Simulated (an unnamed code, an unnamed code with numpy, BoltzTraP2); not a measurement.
# Strain and the band edges of ZnO (zincite)

What does a small strain do to the gap and valleys of ZnO (zincite)?

Method: DFT PBE, scalar-relativistic, plane waves, PAW, in the unnamed code.

**Measured values to reproduce.**

For ZnO, wurtzite (bulk crystal), “Effect of Strain and Surface Proximity on the Acceptor Grouping in ZnO” (2023, pmc:10652265) quotes earlier work: band gap (experimental band gap quoted from earlier work) about 3.38 eV [literature gap quoted in the computational methods as the target for the +U parameters …].

Report form: the programs' logs are mostly left out.

**1. The structure**

The structure is hexagonal, space group P6_3mc (No. 186). Conventional cell: a = 3.249 Å, b = 3.249 Å, c = 5.206 Å, α = 90.00°, β = 90.00°, γ = 120.00°. Nearest to Zn lie 4 O at 1.97 to 1.98 Å. Nearest to O lie 4 Zn at 1.97 to 1.98 Å. Farther neighbours and most contacts between anions are not listed.

**2. Run at the given cell**

The cell keeps its given size, so that the results do not carry the functional's error in volume. The ions relax in it.

input.yaml

```yaml
crystal:
  lattice:
    - [3.249308, 0.0, 0.0]
    - [-1.624654, 2.813983, 0.0]
    - [0.0, 0.0, 5.205709]
  atoms:
    - { symbol: Zn, position: [0.333333, 0.666667, 0.5] }
    - { symbol: Zn, position: [0.666667, 0.333333, 0.0] }
    - { symbol: O, position: [0.666667, 0.333333, 0.37901] }
    - { symbol: O, position: [0.333333, 0.666667, 0.87901] }
kpoints:
  mp_grid: { grid: [9, 9, 6] }
hamiltonian:
  xc: pbe
scf:
  occupations: { method: gaussian, width: 0.02 }
output:
  forces: true
  stress: true
  eigenvalues: true
  populations: true
  write_density: true
  write_potential: true
  elf: true
  volumetric_format: npy
relax:
  adjacent_minimum: "off"
  f_tol: 0.001
  max_steps: 60
```

Started as:

```bash
$ dft run input.yaml --threads 4 --pin off --max-ram 9216MiB --backend cpu --events-out ev --progress --plain --runs-dir out
```

Elapsed: 6.2 s, on 4 threads of Arm Neoverse V2, shared host; peak memory 0.4 GiB.

The steps of the relaxation:

| step | energy less that of the first step (eV) | largest force component (eV/Å) |
| --- | --- | --- |
| 1 | 0.0000 | 0.0698 |
| 2 | -0.0002 | 0.0563 |
| 3 | -0.0007 | 0.0023 |
| 4 | -0.0007 | 0.0024 |
| 5 | -0.0007 | 0.0001 |

Forces are held to the 12 operations that the run works with; a distortion that breaks them can't arise in this run.

Final coordinates:

```xyz
4
Lattice="3.2493 0.0000 0.0000 -1.6247 2.8140 0.0000 0.0000 0.0000 5.2057" Properties=species:S:1:pos:R:3 pbc="T T T"
Zn    0.0000    1.8760    2.5976
Zn    1.6247    0.9380   -0.0053
O     1.6247    0.9380    1.9783
O     0.0000    1.8760    4.5812
```

Numbers from this step:

```
free energy                         : -7773.6672 eV
pressure                            : 4.901 GPa
energy per atom                     : -1943.4168 eV
volume per atom                     : 11.90 Å³
VBM k                               : 0, 0, 0
CBM k                               : 0, 0, 0
gap on the ground-state mesh        : 0.8035 eV
direct gap on the ground-state mesh : 0.8035 eV
```

**3. Effective masses**

The curvature is taken from levels at small steps around each extremum, in 13 directions and at two step lengths.

input.yaml

```yaml
crystal:
  lattice:
    - [3.2493078425, 0.0, 0.0]
    - [-1.6246539213, 2.8139831364, 0.0]
    - [0.0, 0.0, 5.205709]
  atoms:
    - { symbol: Zn, position: [0.3333333333, 0.6666666667, 0.4989844651] }
    - { symbol: Zn, position: [0.6666666667, 0.3333333333, -0.0010155349] }
    - { symbol: O, position: [0.6666666667, 0.3333333333, 0.3800255349] }
    - { symbol: O, position: [0.3333333333, 0.6666666667, 0.8800255349] }
kpoints:
  mp_grid: { grid: [9, 9, 6] }
hamiltonian:
  xc: pbe
scf:
  occupations: { method: gaussian, width: 0.01 }
  n_extra_bands: 10
output:
  eigenvalues: true
  eigenstates:
    kpoints:
      - [0.0, 0.0, 0.0]
      - [0.004137147, -0.002068574, 0.0]
      - [0.0, 0.003582875, 0.0]
      - [0.0, 0.0, 0.006628115]
      - [0.002925405, 0.001070772, 0.0]
      - [0.002925405, -0.003996177, 0.0]
      - [0.002925405, -0.001462702, 0.004686785]
      - [0.002925405, -0.001462702, -0.004686785]
      [... 98 more points cut here ...]
checkpoint:
  read: start.run
  write: ck
  compress: false
  write_wavefunctions: false
  write_every: 100000
```

Run time: 4.4 s. Hardware: 4 threads; peak memory 0.37 GiB.

This step gave:

| Quantity | Value |
| --- | --- |
| free energy | -7773.6673 eV |
| gap | 0.8036 eV |
| gap on the ground-state mesh | 0.8036 eV |
| direct gap on the ground-state mesh | 0.8036 eV |
| least direct gap at the extrema | 0.8036 eV |

Principal masses from central differences at 0.008 and 0.03 1/Å; none where several bands meet, where no mass tensor could be fitted or where the gap at the point is too small for a parabola. Band extrema:

| band | point | k1 | k2 | k3 | valleys in the zone | degeneracy | E - E_VBM (eV) | direct gap there (eV) | m1 (m_e) | m2 (m_e) | m3 (m_e) | DOS mass of one valley (m_e) | conductivity mass (m_e) | non-parabolicity (1/eV) |
| --- | --- | --- | --- | --- | --- | --- | --- | --- | --- | --- | --- | --- | --- | --- |
| conduction | Γ | 0 | 0 | 0 | 1 | 1 | 0.8036 | 0.8036 | 0.145 | 0.145 | 0.148 | 0.146 | 0.146 | - |
| valence | Γ | 0 | 0 | 0 | 1 | 2 | 0 | 0.8036 | - | - | - | - | - | - |

The refined gap is 0.804 eV, within a few meV of the value on the ground-state mesh.

**4. Strained cell: uniform, +0.5 %**

Uniform scaling of the cell gives the volume potentials and the stiffness against it.

The cell differs from the one that the last finished run ended in (a 3.249 → 3.266 Å, b 3.249 → 3.266 Å, c 5.206 → 5.232 Å).

input.yaml

```yaml
crystal:
  lattice:
    - [3.2655543818, 0.0, 0.0]
    - [-1.6327771909, 2.828053052, 0.0]
    - [0.0, 0.0, 5.231737545]
  atoms:
    - { symbol: Zn, position: [0.3333333333, 0.6666666667, 0.4989844651] }
    - { symbol: Zn, position: [0.6666666667, 0.3333333333, -0.0010155349] }
    - { symbol: O, position: [0.6666666667, 0.3333333333, 0.3800255349] }
    - { symbol: O, position: [0.3333333333, 0.6666666667, 0.8800255349] }
kpoints:
  mp_grid: { grid: [9, 9, 4] }
hamiltonian:
  xc: pbe
scf:
  occupations: { method: gaussian, width: 0.01 }
  n_extra_bands: 8
output:
  forces: true
  stress: true
  eigenvalues: true
  eigenstates: { kpoints: [[0.0, 0.0, 0.0], [0.0, 0.0, 0.0]] }
  write_potential: true
  volumetric_format: npy
relax:
  adjacent_minimum: "off"
  f_tol: 0.002
  max_steps: 30
```

Wall time 1.8 s (4 threads); peak memory 0.38 GiB; 6.2 s of CPU time.

Hardly anything moved in the relaxation; the energy changed by under 0.2 meV an atom.

A gap read on the k-mesh alone can miss the band edges.

From the run's Fermi level; bands 1 to 18 are filled. Levels at the listed points:

| k1 | k2 | k3 | band 16 (eV) | band 17 (eV) | band 18 (eV) | band 19 (eV) | band 20 (eV) | band 21 (eV) |
| --- | --- | --- | --- | --- | --- | --- | --- | --- |
| 0 | 0 | 0 | -0.4724 | -0.3914 | -0.3914 | 0.3913 | 4.771 | 7.815 |
| 0 | 0 | 0 | -0.4724 | -0.3914 | -0.3914 | 0.3913 | 4.771 | 7.815 |

The pressure is 2.72 GPa.

**5. Strained cell: uniform, -0.5 %**

The same strain reversed: the difference of the two runs gives the linear term.

The cell differs from the one that the last finished run ended in (a 3.266 → 3.233 Å, b 3.266 → 3.233 Å, c 5.232 → 5.180 Å).

Changes to input.yaml since step 4:

```diff
@@ -2,5 +2,5 @@
   lattice:
-    - [3.2655543818, 0.0, 0.0]
-    - [-1.6327771909, 2.828053052, 0.0]
-    - [0.0, 0.0, 5.231737545]
+    - [3.2330613033, 0.0, 0.0]
+    - [-1.6165306517, 2.7999132207, 0.0]
+    - [0.0, 0.0, 5.179680455]
   atoms:
```

Elapsed: 2.3 s, on 4 threads; peak memory 0.38 GiB.

Hardly anything moved in the relaxation; the energy changed by under 0.2 meV an atom.

From the run's Fermi level; bands 1 to 18 are filled. Levels at the listed points:

| k1 | k2 | k3 | band 16 (eV) | band 17 (eV) | band 18 (eV) | band 19 (eV) | band 20 (eV) | band 21 (eV) |
| --- | --- | --- | --- | --- | --- | --- | --- | --- |
| 0 | 0 | 0 | -0.506 | -0.4127 | -0.4127 | 0.4126 | 4.861 | 7.892 |
| 0 | 0 | 0 | -0.506 | -0.4127 | -0.4127 | 0.4126 | 4.861 | 7.892 |

The pressure is 7.23 GPa.

**6. Strained cell: along x, +0.5 %**

A stretch along x gives the potentials and stresses for that axis.

The cell differs from the one that the last finished run ended in (a 3.233 → 3.266 Å, b 3.233 → 3.253 Å, c 5.180 → 5.206 Å).

Changes to input.yaml since step 5:

```diff
@@ -2,5 +2,5 @@
   lattice:
-    - [3.2330613033, 0.0, 0.0]
-    - [-1.6165306517, 2.7999132207, 0.0]
-    - [0.0, 0.0, 5.179680455]
+    - [3.2655543818, 0.0, 0.0]
+    - [-1.6327771909, 2.8139831364, 0.0]
+    - [0.0, 0.0, 5.205709]
   atoms:
```

The job ended after 9 s (4 threads; peak memory 0.44 GiB).

Hardly anything moved in the relaxation; the energy changed by under 0.2 meV an atom.

From the run's Fermi level; bands 1 to 18 are filled. Levels at the listed points:

| k1 | k2 | k3 | band 16 (eV) | band 17 (eV) | band 18 (eV) | band 19 (eV) | band 20 (eV) | band 21 (eV) |
| --- | --- | --- | --- | --- | --- | --- | --- | --- |
| 0 | 0 | 0 | -0.4874 | -0.4095 | -0.3968 | 0.3968 | 4.787 | 7.857 |
| 0 | 0 | 0 | -0.4874 | -0.4095 | -0.3968 | 0.3968 | 4.787 | 7.857 |

**7. Strained cell: along x, -0.5 %**

The opposite sign, so that central differences cancel the even orders.

The cell differs from the one that the last finished run ended in (a 3.266 → 3.233 Å, b 3.253 → 3.245 Å, γ 120.1 → 119.9°).

Changes to input.yaml since step 6:

```diff
@@ -2,4 +2,4 @@
   lattice:
-    - [3.2655543818, 0.0, 0.0]
-    - [-1.6327771909, 2.8139831364, 0.0]
+    - [3.2330613033, 0.0, 0.0]
+    - [-1.6165306517, 2.8139831364, 0.0]
     - [0.0, 0.0, 5.205709]
```

Wall time 8.8 s (4 threads); peak memory 0.43 GiB; 34 s of CPU time.

Hardly anything moved in the relaxation; the energy changed by under 0.2 meV an atom.

From the run's Fermi level; bands 1 to 18 are filled. Levels at the listed points:

| k1 | k2 | k3 | band 16 (eV) | band 17 (eV) | band 18 (eV) | band 19 (eV) | band 20 (eV) | band 21 (eV) |
| --- | --- | --- | --- | --- | --- | --- | --- | --- |
| 0 | 0 | 0 | -0.497 | -0.4129 | -0.4008 | 0.4008 | 4.838 | 7.843 |
| 0 | 0 | 0 | -0.497 | -0.4129 | -0.4008 | 0.4008 | 4.838 | 7.843 |

**8. Strained cell: along z, +0.5 %**

A stretch along z gives the potentials and stresses for that axis.

The cell differs from the one that the last finished run ended in (a 3.233 → 3.249 Å, c 5.206 → 5.232 Å; other edges change by under 0.2 %).

Changes to input.yaml since step 7:

```diff
@@ -2,5 +2,5 @@
   lattice:
-    - [3.2330613033, 0.0, 0.0]
-    - [-1.6165306517, 2.8139831364, 0.0]
-    - [0.0, 0.0, 5.205709]
+    - [3.2493078425, 0.0, 0.0]
+    - [-1.6246539213, 2.8139831364, 0.0]
+    - [0.0, 0.0, 5.231737545]
   atoms:
```

It took 5.1 s on 4 threads; peak memory 0.38 GiB.

From the run's Fermi level; bands 1 to 18 are filled. Levels at the listed points:

| k1 | k2 | k3 | band 16 (eV) | band 17 (eV) | band 18 (eV) | band 19 (eV) | band 20 (eV) | band 21 (eV) |
| --- | --- | --- | --- | --- | --- | --- | --- | --- |
| 0 | 0 | 0 | -0.4827 | -0.3951 | -0.3951 | 0.395 | 4.822 | 7.801 |
| 0 | 0 | 0 | -0.4827 | -0.3951 | -0.3951 | 0.395 | 4.822 | 7.801 |

**9. Strained cell: along z, -0.5 %**

The cell differs from the one that the last finished run ended in (c 5.232 → 5.180 Å).

Changes to input.yaml since step 8:

```diff
@@ -4,3 +4,3 @@
     - [-1.6246539213, 2.8139831364, 0.0]
-    - [0.0, 0.0, 5.231737545]
+    - [0.0, 0.0, 5.179680455]
   atoms:
```

It took 4.6 s on 4 threads; peak memory 0.39 GiB; 17 s of CPU time.

From the run's Fermi level; bands 1 to 18 are filled. Levels at the listed points:

| k1 | k2 | k3 | band 16 (eV) | band 17 (eV) | band 18 (eV) | band 19 (eV) | band 20 (eV) | band 21 (eV) |
| --- | --- | --- | --- | --- | --- | --- | --- | --- |
| 0 | 0 | 0 | -0.497 | -0.4084 | -0.4084 | 0.4083 | 4.809 | 7.906 |
| 0 | 0 | 0 | -0.497 | -0.4084 | -0.4084 | 0.4083 | 4.809 | 7.906 |

**10. Deformation potentials**

Levels of different cells share no zero. Differences between bands need none; single edges are taken against the potential at the nuclei.

This step: DFT PBE, scalar-relativistic, plane waves, PAW (unnamed code with numpy post-processing).

This step gave:

```
modulus for uniform scaling (Voigt)     : 150.4 GPa
conduction volume potential             : -4.046 eV, from the electrostatic potential at the nuclei
valence volume potential                : -2.628 eV, from the electrostatic potential at the nuclei
longitudinal constants                  : 204.9, 204.9, 213.9 GPa, along x, y and z of the run's Cartesian frame, ions relaxed
effective acoustic potentials           : 4.14, 2.66 eV, electrons and holes, as the scattering model takes them: the volume part, with a shear part where a uniaxial potential or b and d were obtained; below cubic symmetry the r.m.s. over the strain directions that were run, each counted once
bulk modulus                            : 150.4 GPa
volume deformation potential of the gap : -1.418 eV, dE_gap/dlnV
pressure coefficient of the gap         : 9.5 meV/GPa
```

Central differences at +-0.005; hydro per unit volume strain; mean over a degenerate set; potential at the nuclei: smooth potential under a Gaussian of 0.2 Å, mean over atoms; neither reference gives absolute potentials. Deformation, by row:

| strain | band | point | kx (Å⁻¹) | ky (Å⁻¹) | kz (Å⁻¹) | dE/d(strain), from the electrostatic potential at the nuclei (eV) | the same from the deepest semicore band (eV) | lowest branch less the mean (eV) | highest branch less the mean (eV) |
| --- | --- | --- | --- | --- | --- | --- | --- | --- | --- |
| hydro | conduction | Γ | 0 | 0 | 0 | -4.046 | - | - | - |
| hydro | valence | Γ | 0 | 0 | 0 | -2.628 | - | 0 | 0 |
| xx | conduction | Γ | 0 | 0 | 0 | -3.869 | - | - | - |
| xx | valence | Γ | 0 | 0 | 0 | -3.091 | - | -1.238 | 1.238 |
| zz | conduction | Γ | 0 | 0 | 0 | -4.4 | - | - | - |
| zz | valence | Γ | 0 | 0 | 0 | -1.736 | - | 0 | 0 |

One per cent more volume, by uniform scaling, moves the gap of 0.80 eV by -14 meV.

**11. Results**

| Quantity | Value |
| --- | --- |
| modulus for uniform scaling (Voigt) | 150.4 GPa |
| conduction volume potential | -4.046 eV, from the electrostatic potential at the nuclei |
| valence volume potential | -2.628 eV, from the electrostatic potential at the nuclei |
| longitudinal constants | 204.9, 204.9, 213.9 GPa, along x, y and z of the run's Cartesian frame, ions relaxed |
| effective acoustic potentials | 4.14, 2.66 eV, electrons and holes, as the scattering model takes them: the volume part, with a shear part where a uniaxial potential or b and d were obtained; below cubic symmetry the r.m.s. over the strain directions that were run, each counted once |
| bulk modulus | 150.4 GPa |
| volume deformation potential of the gap | -1.418 eV, dE_gap/dlnV |
| pressure coefficient of the gap | 9.5 meV/GPa |

**Reading.** The gap changes by -1.42 eV per unit of uniform volume strain, and by 10 meV per GPa of hydrostatic pressure. Uniform shrinking of the cell opens the gap. Differences between bands need no reference. Shifts of a single edge depend on the reference, and the one used here is not absolute. The cell is held at the given size, where this functional leaves a pressure of 4.9 GPa; gaps, masses and elastic constants belong to that cell. Heavy hole masses rest on level differences of a few meV, which the changing plane-wave count disturbs at this cutoff; they can be off by a quarter.

Calculation against experiment:

```
                 quantity  measured              PBE
band gap (least gap) (eV)      3.38  0.80 (-2.58 eV)
```

Measured values from pmc:10652265 (2023).

**Verdict.** The band gap is off by -2.58 eV: a clear miss. Local and semilocal functionals usually give gaps below the measured ones. Zero-point and thermal motion shift the measured gap.

[Launcher and loader lines and one remark on files are left out of these logs.]

[Logs are printed without paths, hosts, clocks, repeated set-up lines and the standing remarks that a program may print on its own settings, such as how far it seeks lower states.]

[Hosts, paths, dates, database ids (printed as entryN), source tags and the programs' standing remarks are cut or masked in the printed files.]
